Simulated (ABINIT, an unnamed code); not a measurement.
## CsCl (Pm-3m): modes at Γ and the response to a field

Wanted: the vibrations of CsCl (Pm-3m) at Γ, by two programs.

Calculated with ABINIT 10.8.3; DFT LDA, scalar-relativistic, plane waves, PseudoDojo norm-conserving pseudopotentials.

## Step 1: Set-up

The structure is cubic, space group Pm-3m (No. 221). The conventional cell has a = 3.968 Å, b = 3.968 Å, c = 3.968 Å, α = 90.00°, β = 90.00°, γ = 90.00°. Cs has 8 Cl at 3.44 Å nearest. Nearest to Cl lie 8 Cs at 3.44 Å. Farther neighbours and most contacts between anions are not listed.

## Step 2: Relaxation

The harmonic expansion needs vanishing forces, and a free crystal bears no stress, so cell and atoms are brought to rest. Stress is more sensitive to the basis than forces are: the last 3 Ha under the cutoff are smoothed with ecutsm, and the cutoff is raised above that of the later runs.

The starting cell comes from a relaxation made beforehand in the unnamed code (LDA, PseudoDojo NC).

Contents of relax.abi:

```
# relaxation
ionmov 2
optcell 2
dilatmx 1.08
ntime 40
tolmxf 1.0d-05
tolvrs 1.0d-14
prtwf 0
prtden 0
chksymtnons 0

# basis, mesh and filling
ecut 31.0
ecutsm 3.0
ngkpt 6 6 6
nshiftk 1
shiftk 0.0 0.0 0.0
istwfk *1
occopt 1
nband 8
nstep 100
diemac 9.0
prtebands 0
prtgsr 0
useylm 1

# cell and atoms
acell 3*1.0 Angstrom
rprim 
    3.967983047 0.0 0.0
    0.0 3.967983047 0.0
    0.0 0.0 3.967983047
ntypat 2
znucl 55 17
natom 2
typat 1 2
xred 
    0.0 0.0 0.0
    0.5 0.5 0.5
pp_dirpath "./pseudo"
pseudos "Cs.upf, Cl.upf"
```

Started as:

```bash
$ OMP_NUM_THREADS=1 mpirun -n 2 abinit relax.abi > relax.log
```

Numbers of over 12 decimals in the logs are rounded to 6 here.

relax.abo, the main output file:

```text
[banners, grids, parts of the stress and lines that vanish by symmetry left out]
- input  file    -> relax.abi
- output file    -> relax.abo
- root for input  files -> relaxi
[...]
Symmetries : space group Pm -3 m (#221); Bravais cP (primitive cubic)
[...]
mpw =        4416          nfft =       91125          nkpt =          20
[...]
== DATASET  1 ==================================================================
[...]
cutoff_energies: {ecut:  31.0, pawecutdg:  -1.0, }
[...]
ETOT  1  -39.964337596764    -3.996E+01 2.005E-02 1.710E+02
 ETOT  2  -39.984702657949    -2.037E-02 1.546E-05 1.208E+01
 ETOT  3  -39.986782985315    -2.080E-03 2.278E-05 1.635E+00
 ETOT  4  -39.986921698100    -1.387E-04 2.243E-06 2.799E-03
 ETOT  5  -39.986921875012    -1.769E-07 3.031E-08 6.036E-05
[...]
ETOT 12  -39.986921881366    -1.634E-13 3.144E-16 5.669E-14
 ETOT 13  -39.986921881366     1.279E-13 2.722E-17 3.841E-16
 At SCF step   13       vres2   =  3.84E-16 < tolvrs=  1.00E-14 =>converged.
[...]
sigma(1 1)= -1.03668357E-08  sigma(3 2)=  0.00000000E+00
  sigma(2 2)= -1.03668357E-08  sigma(3 1)=  0.00000000E+00
  sigma(3 3)= -1.03668357E-08  sigma(2 1)=  0.00000000E+00
[...]
convergence: {deltae:  1.279E-13, res2:  3.841E-16, residm:  2.722E-17, diffor: null, }
etotal    :  -3.99869219E+01
[...]
At Broyd/MD step   1, gradients are converged :
[...]
sigma(1 1)= -1.03668357E-08  sigma(3 2)=  0.00000000E+00
  sigma(2 2)= -1.03668357E-08  sigma(3 1)=  0.00000000E+00
  sigma(3 3)= -1.03668357E-08  sigma(2 1)=  0.00000000E+00
[...]
- sigma(1 1)= -3.05002835E-04  sigma(3 2)=  0.00000000E+00
- sigma(2 2)= -3.05002835E-04  sigma(3 1)=  0.00000000E+00
- sigma(3 3)= -3.05002835E-04  sigma(2 1)=  0.00000000E+00
[...]
fcart     -0.0000000000E+00 -0.0000000000E+00 -0.0000000000E+00
           strten     -1.0366835653E-08 -1.0366835655E-08 -1.0366835655E-08
================================================================================

[key lines of the parts left out:]
pressure_GPa:   3.0500E-04
Total energy (etotal) [Ha]= -3.99869218813656E+01
```

Wall time 29 s (2 MPI ranks of Arm Neoverse N1, shared host); 57 s of CPU time.

Little changed from the start: no atom moved by 0.005 Å and no cell edge by 0.1 %.

Numbers from this step:

```yaml
volume_per_atom: 31.24 Å³
pressure: 3.05e-4 GPa
```

## Step 3: Self-consistent run for the response

First-order wavefunctions inherit every error of the ground state, hence the very tight tolvrs. The mesh is shifted off Γ, since shifted meshes converge sums over the zone faster.

Contents of gs.abi:

```
# ground state
tolvrs 1.0d-16
prtden 1
prtwf 1

# basis, mesh and filling
ecut 24.0
ngkpt 6 6 6
nshiftk 1
shiftk 0.5 0.5 0.5
istwfk *1
occopt 1
nband 8
nstep 100
diemac 9.0
prtebands 0
prtgsr 0
useylm 1

# cell and atoms
acell 3*1.0 Angstrom
rprim 
    3.96798305 0.0 0.0
    0.0 3.96798305 0.0
    0.0 0.0 3.96798305
ntypat 2
znucl 55 17
natom 2
typat 1 2
xred 
    0.0 0.0 0.0
    0.5 0.5 0.5
pp_dirpath "./pseudo"
pseudos "Cs.upf, Cl.upf"
```

Started as:

```bash
$ OMP_NUM_THREADS=1 mpirun -n 2 abinit gs.abi > gs.log
```

gs.abo, the main output file:

```text
[banners, grids, parts of the stress and lines that vanish by symmetry left out]
- input  file    -> gs.abi
- output file    -> gs.abo
- root for input  files -> gsi
[...]
Symmetries : space group Pm -3 m (#221); Bravais cP (primitive cubic)
[...]
mpw =        2397          nfft =       46656          nkpt =          10
[...]
== DATASET  1 ==================================================================
[...]
cutoff_energies: {ecut:  24.0, pawecutdg:  -1.0, }
[...]
ETOT  1  -39.959869475248    -3.996E+01 3.491E-02 7.977E+01
 ETOT  2  -39.985375486172    -2.551E-02 1.267E-05 3.518E+00
 ETOT  3  -39.986561043790    -1.186E-03 1.218E-05 8.860E-01
 ETOT  4  -39.986712296169    -1.513E-04 2.215E-06 2.745E-03
 ETOT  5  -39.986713244580    -9.484E-07 3.969E-08 4.008E-05
[...]
ETOT 12  -39.986713252259     7.603E-13 2.263E-17 2.136E-14
 ETOT 13  -39.986713252259    -6.324E-13 1.003E-18 1.604E-17
 At SCF step   13       vres2   =  1.60E-17 < tolvrs=  1.00E-16 =>converged.
[...]
sigma(1 1)=  3.69543014E-06  sigma(3 2)=  0.00000000E+00
  sigma(2 2)=  3.69543014E-06  sigma(3 1)=  0.00000000E+00
  sigma(3 3)=  3.69543014E-06  sigma(2 1)=  0.00000000E+00
[...]
convergence: {deltae: -6.324E-13, res2:  1.604E-17, residm:  1.003E-18, diffor: null, }
etotal    :  -3.99867133E+01
[...]
sigma(1 1)=  3.69543014E-06  sigma(3 2)=  0.00000000E+00
  sigma(2 2)=  3.69543014E-06  sigma(3 1)=  0.00000000E+00
  sigma(3 3)=  3.69543014E-06  sigma(2 1)=  0.00000000E+00
[...]
- sigma(1 1)=  1.08723308E-01  sigma(3 2)=  0.00000000E+00
- sigma(2 2)=  1.08723308E-01  sigma(3 1)=  0.00000000E+00
- sigma(3 3)=  1.08723308E-01  sigma(2 1)=  0.00000000E+00
[...]
fcart     -0.0000000000E+00 -0.0000000000E+00 -0.0000000000E+00
           strten      3.6954301393E-06  3.6954301393E-06  3.6954301393E-06
================================================================================

[key lines of the parts left out:]
pressure_GPa:  -1.0872E-01
```

Elapsed: 9 s, on 2 MPI ranks; 18 s of CPU time.

Read from the output:

* pressure: -0.1087 GPa

The cell stands at -0.11 GPa: the relaxation ran with a smoothed and higher cutoff and on another k mesh.

## Step 4: The gap at rest

Empty bands on the ground state's density check that the gap assumed so far is there in this cell.

Contents of gap.abi:

```
# empty bands on the ground state's density
iscf -2
getden_filepath "gso_DEN"
tolwfr 1.0d-12
nbdbuf 2
prtwf 0

# basis, mesh and filling
ecut 24.0
ngkpt 6 6 6
nshiftk 1
shiftk 0.0 0.0 0.0
istwfk *1
occopt 1
nband 12
nstep 100
diemac 9.0
prtebands 0
prtgsr 0
useylm 1

# cell and atoms
acell 3*1.0 Angstrom
rprim 
    3.96798305 0.0 0.0
    0.0 3.96798305 0.0
    0.0 0.0 3.96798305
ntypat 2
znucl 55 17
natom 2
typat 1 2
xred 
    0.0 0.0 0.0
    0.5 0.5 0.5
pp_dirpath "./pseudo"
pseudos "Cs.upf, Cl.upf"
```

Started as:

```bash
$ OMP_NUM_THREADS=1 mpirun -n 2 abinit gap.abi > gap.log
```

gap.abo, the main output file:

```text
[banners, grids, parts of the stress and lines that vanish by symmetry left out]
- input  file    -> gap.abi
- output file    -> gap.abo
- root for input  files -> gapi
[...]
Symmetries : space group Pm -3 m (#221); Bravais cP (primitive cubic)
[...]
mpw =        2401          nfft =       46656          nkpt =          20
[...]
== DATASET  1 ==================================================================
[...]
cutoff_energies: {ecut:  24.0, pawecutdg:  -1.0, }
[...]
-outvars: echo values of variables after computation
            acell      1.8897261259E+00  1.8897261259E+00  1.8897261259E+00 Bohr
================================================================================
```

Elapsed: 13 s, on 2 MPI ranks.

Read from the output:

| Quantity | Value |
| --- | --- |
| gap on the k-mesh | 4.994 eV |

In this cell the gap on the mesh is 5.0 eV, direct, so fixed occupations hold.

## Step 5: Zone-centre response

The derivative of the wavefunctions by k comes first, since the response to a field is built on it; then the field and the displacements that symmetry doesn't supply are solved at q = 0.

It reads the wavefunctions written in step 3.

Contents of dfpt_gamma.abi:

```
ndtset 2

# common to the responses
getwfk_filepath "gso_WFK"
kptopt 2
nqpt 1
qpt 0.0 0.0 0.0
asr 0
chneut 0

# d/dk
rfelfd1 2
rfdir1 1 1 1
iscf1 -3
tolwfr1 1.0d-20

# displacements, field
rfphon2 1
rfatpol2 1 2
rfdir2 1 1 1
rfelfd2 3
getddk2 1
tolvrs2 1.0d-10
prtwf2 0

# basis, mesh and filling
ecut 24.0
ngkpt 6 6 6
nshiftk 1
shiftk 0.5 0.5 0.5
istwfk *1
occopt 1
nband 8
nstep 100
diemac 9.0
prtebands 0
prtgsr 0
useylm 1

# cell and atoms
acell 3*1.0 Angstrom
rprim 
    3.96798305 0.0 0.0
    0.0 3.96798305 0.0
    0.0 0.0 3.96798305
ntypat 2
znucl 55 17
natom 2
typat 1 2
xred 
    0.0 0.0 0.0
    0.5 0.5 0.5
pp_dirpath "./pseudo"
pseudos "Cs.upf, Cl.upf"
```

Started as:

```bash
$ OMP_NUM_THREADS=1 mpirun -n 2 abinit dfpt_gamma.abi > dfpt_gamma.log
```

dfpt_gamma.abo, the main output file:

```text
[banners, grids, parts of the stress and lines that vanish by symmetry left out]
- input  file    -> dfpt_gamma.abi
- output file    -> dfpt_gamma.abo
- root for input  files -> dfpt_gammai
[...]
DATASET    1 : space group Pm -3 m (#221); Bravais cP (primitive cubic)
[...]
nfft =       46656          nkpt =         108
[...]
DATASET    2 : space group Pm -3 m (#221); Bravais cP (primitive cubic)
[...]
nfft =       46656          nkpt =         108
[...]
== DATASET  1 ==================================================================
[...]
cutoff_energies: {ecut:  24.0, pawecutdg:  -1.0, }
[...]
- 17.00000   7.00000  180309                  znucl, zion, pspdat
[...]
Perturbation : derivative vs k along direction   1
[...]
-ETOT  1  -11.747851209760     -1.175E+01 3.673E-02 0.000E+00
 ETOT  2  -11.761931062434     -1.408E-02 3.076E-04 0.000E+00
 ETOT  3  -11.762292725948     -3.617E-04 1.415E-05 0.000E+00
 ETOT  4  -11.762305526565     -1.280E-05 4.861E-07 0.000E+00
 ETOT  5  -11.762306010206     -4.836E-07 2.985E-08 0.000E+00
[...]
At SCF step   15   max residual=  1.00E-20 < tolwfr=  1.00E-20 =>converged.
[...]
Perturbation : derivative vs k along direction   2
[...]
-ETOT  1  -11.747896432688     -1.175E+01 3.444E-02 0.000E+00
[...]
At SCF step   15   max residual=  1.00E-20 < tolwfr=  1.00E-20 =>converged.
[...]
Perturbation : derivative vs k along direction   3
[...]
-ETOT  1  -11.747851227840     -1.175E+01 3.673E-02 0.000E+00
[...]
At SCF step   15   max residual=  1.00E-20 < tolwfr=  1.00E-20 =>converged.
[...]
1        1       1.0663672397   -0.0000000000
     1        2       0.0000000000    0.0000000000
     1        3       0.0000000000    0.0000000000
     2        1       0.0000000000    0.0000000000
     2        2       1.0663672397    0.0000000000
     2        3       0.0000000000    0.0000000000
     3        1       0.0000000000    0.0000000000
     3        2       0.0000000000    0.0000000000
     3        3       1.0663672396   -0.0000000000
[...]
== DATASET  2 ==================================================================
[...]
cutoff_energies: {ecut:  24.0, pawecutdg:  -1.0, }
[...]
Perturbation : displacement of atom   1   along direction   1
[...]
-ETOT  1  0.998072     -5.298E+02 2.501E+00 4.122E+01
[...]
At SCF step   11       vres2   =  1.33E-12 < tolvrs=  1.00E-10 =>converged.
[...]
Perturbation : displacement of atom   2   along direction   1
[...]
-ETOT  1   1.320503     -6.867E+02 1.405E+00 6.783E+02
[...]
At SCF step   11       vres2   =  2.99E-12 < tolvrs=  1.00E-10 =>converged.
[...]
Perturbation : homogeneous electric field along direction   1
[...]
-ETOT  1  -44.418934186365     -4.442E+01 2.736E-01 1.024E+04
[...]
ETOT 12  -50.918755247653     -2.302E-12 9.200E-15 1.247E-09
 ETOT 13  -50.918755247654     -4.476E-13 2.238E-15 4.591E-11
 At SCF step   13       vres2   =  4.59E-11 < tolvrs=  1.00E-10 =>converged.
[...]
Dielectric tensor, in cartesian coordinates,
[...]
1    4   1    4         3.1615198701        -0.0000000000
   1    4   2    4        -0.0000000000        -0.0000000000
   1    4   3    4        -0.0000000000        -0.0000000000
   2    4   1    4        -0.0000000000        -0.0000000000
   2    4   2    4         3.1615198701        -0.0000000000
   2    4   3    4        -0.0000000000        -0.0000000000
   3    4   1    4        -0.0000000000        -0.0000000000
   3    4   2    4        -0.0000000000        -0.0000000000
   3    4   3    4         3.1615198701        -0.0000000000
  Effective charges, in cartesian coordinates,
[...]
1    1   1    4         1.3518791705         0.0000000000
   2    1   1    4         0.0000000000         0.0000000000
   3    1   1    4         0.0000000000         0.0000000000
   1    2   1    4        -1.3518290811         0.0000000000
   2    2   1    4         0.0000000000         0.0000000000
[...]
Effective charges, in cartesian coordinates,
[...]
2    4   1    2         0.0000000000         0.0000000000
   3    4   1    2         0.0000000000         0.0000000000
   1    4   2    2         0.0000000000         0.0000000000
   2    4   2    2        -1.3518286781         0.0000000000
   3    4   2    2         0.0000000000         0.0000000000
   1    4   3    2         0.0000000000         0.0000000000
   2    4   3    2         0.0000000000         0.0000000000
   3    4   3    2        -1.3518286781         0.0000000000
  Phonon wavevector (reduced coordinates) :  0.00000  0.00000  0.00000
 Phonon energies in Hartree :
[...]
Phonon frequencies in cm-1    :
-  2.868049E-01  2.868051E-01  2.868056E-01  1.115762E+02  1.115762E+02
-  1.115762E+02
  Phonon at Gamma, with non-analyticity in the
[...]
Phonon energies in Hartree :
[...]
Phonon frequencies in cm-1    :
-  2.868049E-01  2.868051E-01  2.868149E-01  1.115762E+02  1.115762E+02
-  1.694589E+02
  Phonon at Gamma, with non-analyticity in the
[...]
Phonon energies in Hartree :
[...]
Phonon frequencies in cm-1    :
-  2.868049E-01  2.868056E-01  2.868145E-01  1.115762E+02  1.115762E+02
-  1.694589E+02
  Phonon at Gamma, with non-analyticity in the
[...]
Phonon energies in Hartree :
[...]
Phonon frequencies in cm-1    :
-  2.868051E-01  2.868056E-01  2.868143E-01  1.115762E+02  1.115762E+02
-  1.694589E+02
[...]
fcart2     0.0000000000E+00  0.0000000000E+00  0.0000000000E+00
           strten2     0.0000000000E+00  0.0000000000E+00  0.0000000000E+00
================================================================================
```

Elapsed: 4.8 min, on 2 MPI ranks; 9.7 min of CPU time.

Numbers from this step:

| Item | Value |
| --- | --- |
| miss of the charge sum rule | 5.01e-5 e |
| largest acoustic frequency at the zone centre before the sum rule | 0.29 cm⁻¹ |
| highest optical zone-centre mode (no LO-TO term) | 111.6 cm⁻¹ |
| lowest optical zone-centre mode | 111.6 cm⁻¹ |
| mean high-frequency dielectric constant | 3.162 |
| largest Born charge in size (third of the trace) | 1.352 e |

Born charge (rows field, columns displacement), before the sum rule (e), principal values of the symmetric part by kind of site:

| atom | atoms with these values | low | middle | high | mean |
| --- | --- | --- | --- | --- | --- |
| Cs1 | 1 | 1.35 | 1.35 | 1.35 | 1.35 |
| Cl2 | 1 | -1.35 | -1.35 | -1.35 | -1.35 |

In full for Cs1:

```
1.35 0.00 0.00
0.00 1.35 0.00
0.00 0.00 1.35
```

High-frequency dielectric tensor:

```
3.16 0.00 0.00
0.00 3.16 0.00
0.00 0.00 3.16
```

The acoustic modes at Γ come out as far as 0.3 cm⁻¹ from zero, where they should vanish, a small numerical error; the Born charges miss their sum rule by 5.0e-5 e, which is good.

[end of part 1 of 2]

[Host names and launcher messages were left out of these logs when they were recorded.]

[Logs are printed without paths, hosts, clocks, repeated set-up lines and the standing remarks that a program may print on its own settings, such as how far it seeks lower states.]

[Hosts, paths, dates, database ids (printed as entryN), source tags and the programs' standing remarks are cut or masked in the printed files.]
